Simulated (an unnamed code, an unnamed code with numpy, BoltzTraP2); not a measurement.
# Carriers in ZnSe (Stilleite), part 3 of 3

Wanted: the gap, valleys, effective masses and constant-relaxation-time transport of ZnSe (Stilleite).

unnamed code; DFT LDA, scalar-relativistic, plane waves, PAW.

So far, electron density-of-states mass at 300 K (m_e): step 6 (transport from the interpolated bands) 0.0858. Also gap on the ground-state mesh (eV): 1.03 in steps 2, 3 and 5.

## (7) The same bands in BoltzTraP2

BoltzTraP2 reads the same dense bands, as an independent check.

This step: DFT LDA, scalar-relativistic, plane waves, PAW; rigid bands, constant relaxation time (BoltzTraP2 26.3.1).

Command:

```sh
$ btp2 -vv -n 4 interpolate -m 5 -e -0.1 -E 0.1 boltztrap.boltztrap
$ btp2 -vv -n 4 integrate interpolation.bt2 300:801:250
```

Numbers of over 12 decimals in the logs are rounded to 6 here.

The log of the run:

```text
[... loader messages cut ...]
INFO    │ successfully loaded a VASP calculation
INFO    │ Fermi energy: 0.256132
INFO    │ Number of independent second-order linear response tensors: 1
INFO    │ Nvalence (before BANDANA) = 28.0
INFO    │ BANDANA output
INFO    │ 11 0.042812 0.237172 True
INFO    │ 12 0.119574 0.237172 True
INFO    │ 13 0.138115 0.237172 True
INFO    │ 14 0.275088 0.433657 True
INFO    │ Nvalence (after BANDANA chops off low and high lying bands) = 6.0
INFO    │ there are 256 irreducible k points in the input
INFO    │ 1280 irreducible k points have been requested
INFO    │ 48 unique rotations
INFO    │ 61440 total k points in the sphere
INFO    │ 1522 irreducible k points have been generated
INFO    │ the interpolation took 0.513 s
INFO    │ about to save the results to <dir>
INFO    │ saving the results took 0.0687 s
INFO    │ successfully loaded a BT2 calculation
INFO    │ Fermi energy: 0.256132
INFO    │ sucessfully loaded interpolation.bt2
INFO    │ rebuilding the bands took 0.407 s
INFO    │ computing the DOS took 0.264 s
INFO    │ smoothing the DOS took 0.00056 s
INFO    │ Temperatures: [300. 550. 800.]
INFO    │ Fermi level from DFT: 0.256132
INFO    │ Refined Fermi level: 0.256165
INFO    │ Intrinsic chemical potential for each T: [0.25616486 0.25616486 0.25616486]
INFO    │ Chemical potentials: [0.06645842 0.06693328 0.06740814 0.067883   0.06835786 0.06883272
INFO    │  ...
INFO    │ computing the FD moments took 0.187 s
INFO    │ trace output file: interpolation.trace
INFO    │ conductivity/seebeck output file: interpolation.condtens
INFO    │ Hall coefficient output file: interpolation.halltens
INFO    │ JSON output file: interpolation.btj
```

Run time: 4.5 s. Hardware: 4 threads of Arm Neoverse V2, shared host; peak memory 0.42 GiB; 5 s of CPU time.

Resolved: 1.6 or more steps of the interpolation mesh to the thermal or Fermi wavevector, and some 400 points in the thermal shell; interpolated between the rows of .condtens and .halltens to the stated doping; x, y and z agree. Transport, by row:

```
T (K)  doping (cm^-3, + holes)  mu - E_VBM (eV)  S x (uV/K)  sigma/tau x (1/(Ω m s))  kappa_e/tau x (W/(m K s))  R_H xyz, B along z (cm³/C)  resolved by the mesh
  300                 -1.00e21            2.436       -29.8                  7.27e19                    5.25e14                    -0.00491                   yes
  300                 -3.00e20            1.992       -17.7                  3.28e19                    2.01e14                     -0.0181                    no
  300                 -1.00e20            1.631       -31.6                  1.35e19                    1.23e14                     -0.0676                    no
  300                 -3.00e19            1.358         -20                  7.22e18                    3.66e13                      -0.182                    no
  300                 -1.00e19            1.205       -47.9                  3.09e18                    1.21e13                      -0.518                    no
  300                 -1.00e18            1.057        -176                  3.38e17                    1.44e12                       -5.63                    no
  300                  1.00e18           0.1078       590.7                  4.23e16                    2.26e11                        6.57                   yes
  300                  1.00e19           0.0471       392.8                  4.25e17                    2.28e12                        0.66                   yes
  300                  3.00e19           0.0159       299.1                  1.29e18                    6.93e12                       0.222                   yes
  300                  1.00e20          -0.0243         198                  4.44e18                    2.45e13                      0.0681                   yes
  300                  3.00e20          -0.0772       115.4                  1.34e19                    8.40e13                      0.0218                    no
  300                  1.00e21           -0.182        56.4                  4.37e19                    2.88e14                     0.00615                   yes
  550                 -1.00e21            2.421         -52                  7.14e19                    1.09e15                    -0.00497                   yes
  550                 -3.00e20            1.986       -23.8                  3.06e19                    4.00e14                     -0.0196                   yes
  550                 -1.00e20            1.623       -37.2                  1.46e19                    1.99e14                     -0.0622                    no
  550                 -3.00e19             1.35       -57.4                  6.22e18                    7.29e13                      -0.206                    no
  550                 -1.00e19            1.192       -98.7                  2.50e18                    2.75e13                      -0.621                    no
  550                 -1.00e18            1.016        -261                  2.81e17                    2.90e12                       -6.31                    no
  550                  1.00e18           0.2424       660.2                  4.36e16                    4.23e11                        6.43                   yes
  550                  1.00e19           0.1324         462                  4.37e17                    4.26e12                       0.643                   yes
  550                  3.00e19           0.0784       367.9                  1.31e18                    1.29e13                       0.214                   yes
  550                  1.00e20           0.0146       266.1                  4.38e18                    4.39e13                      0.0639                   yes
  550                  3.00e20           -0.056       178.2                  1.31e19                    1.38e14                      0.0207                   yes
  550                  1.00e21          -0.1726        97.5                  4.23e19                    4.90e14                     0.00583                   yes
  800                 -1.00e21              2.4       -68.6                  7.18e19                    1.67e15                    -0.00498                   yes
  800                 -3.00e20            1.976       -33.8                  3.01e19                    6.00e14                     -0.0198                   yes
  800                 -1.00e20            1.612       -49.9                  1.46e19                    2.74e14                     -0.0623                   yes
  800                 -3.00e19            1.336       -84.6                  5.89e18                    1.03e14                      -0.213                    no
  800                 -1.00e19            1.171      -140.2                  2.32e18                    3.73e13                      -0.639                    no
  800                 -1.00e18           0.9587      -313.9                  2.58e17                    3.82e12                        -6.4                    no
  800                  1.00e18           0.3928         703                  4.31e16                    7.96e11                        6.07                   yes
  800                  1.00e19           0.2334         508                  4.30e17                    6.16e12                       0.616                   yes
  800                  3.00e19           0.1561       413.8                  1.29e18                    1.85e13                       0.205                   yes
  800                  1.00e20           0.0677       311.5                  4.29e18                    6.24e13                      0.0611                   yes
  800                  3.00e20          -0.0234       221.2                  1.28e19                    1.92e14                        0.02                   yes
  800                  1.00e21          -0.1567       132.9                  4.13e19                    6.74e14                     0.00567                   yes
```

Where its mesh resolves the carriers it lies within 4 µV/K of the own sums, in the mean over directions.

## (8) Transport again, with the gap or the interpolation changed

Another number of star functions tests whether the interpolation has settled.

This step: DFT LDA, scalar-relativistic, plane waves, PAW (unnamed code with numpy post-processing).

Numbers from this step:

| Item | Value |
| --- | --- |
| electron density-of-states mass at 300 K | 0.0847 m_e, all valleys; rough where light |

Mean of the diagonal. Table of Seebeck coefficient by n-type doping:

```
n-type doping (cm^-3)  300 K (μV/K)  600 K (μV/K)  900 K (μV/K)
               1.0e17             -          -468          -471
               1.0e18             -          -274          -331
               3.0e18             -          -189          -243
               1.0e19             -          -112          -156
               3.0e19           -31         -64.2           -95
               1.0e20         -19.1         -36.5         -55.1
               3.0e20         -12.1         -23.9             -
               1.0e21             -             -             -
```

Mean of the diagonal. Seebeck coefficient against p-type doping:

```
p-type doping (cm^-3)  300 K (μV/K)  600 K (μV/K)  900 K (μV/K)
               1.0e17           786           867           133
               1.0e18           587           670           700
               3.0e18           493           575           624
               1.0e19           390           471           523
               3.0e19           296           377           428
               1.0e20           197           276           326
               3.0e20           115           187           236
               1.0e21          56.5           106           146
```

The hot, lightly doped rows show conduction by both carriers. Its onset is set by the gap, which a semilocal level does not get right.

Settings: bands on 20×20×20 points, 3700 star functions (12 a point), sums on 120×120×120; no shift of the gap.

For p-type 1e18 cm⁻³ at 900 K the Seebeck coefficient goes from 699 to 700 µV/K.

## (9) Outcome

| Property | Result |
| --- | --- |
| gap | 1.032 eV, direct |
| valence-band maximum | Γ |
| conduction-band minimum | Γ |
| electron masses (mₑ) | 0.0785, 0.0785, 0.0785 |
| hole masses along [100], from the top branch down (mₑ) | 0.592, 0.592, 0.0818 |
| hole masses along [111], from the top branch down (mₑ) | 1.3, 1.3, 0.0712 |
| Seebeck coefficient at 300 K, p-type 1e19 cm⁻³ (x, y, z) | 389, 389, 389 µV/K |

In words: ZnSe (Stilleite) has a direct gap of 1.03 eV at this level, from Γ to Γ, with conductivity masses of 0.079 mₑ (from the curvature) for electrons and 0.64 mₑ (thermal average) for holes. The conduction valley is nearly isotropic. The valence top is 3-fold degenerate, so holes have several branches whose masses depend on direction. Spin–orbit coupling, left out here, would split a branch off, which lowers the hole density of states and the p-type Seebeck coefficient. At 1e20 cm⁻³ and 300 K the power factor over τ is larger for holes, by a factor of 33; equal relaxation times are assumed, which favours heavy bands. At low doping and high temperature, carriers excited across this gap cut the Seebeck coefficient and raise the Lorenz number. BoltzTraP2 and the finer own interpolation differ by 3 µV/K in the median over 5 shared points, 4 at most. In a two-band k·p picture mₑ/m* = 1 + E_P/E_g, which gives a Kane energy of 12 eV: the mass scales with the gap, so a level that opens the gap makes the electrons heavier. Between 1e17 and 1e18 cm⁻³ the Seebeck coefficient of holes falls by 198 µV/K, the (k/e) ln 10 = 198 µV/K a decade of a non-degenerate gas. Semilocal functionals usually give gaps that are too small, and light masses that are too light along with them. Spin–orbit coupling is left out, which can shift and split bands of the heavier elements. The cell is held at the given size, where this functional leaves a pressure of -3.4 GPa; gaps, masses and elastic constants belong to that cell.

[Launcher and loader lines and one remark on files are left out of these logs.]

[Logs are printed without paths, hosts, clocks, repeated set-up lines and the standing remarks that a program may print on its own settings, such as how far it seeks lower states.]

[Hosts, paths, dates, database ids (printed as entryN), source tags and the programs' standing remarks are cut or masked in the printed files.]
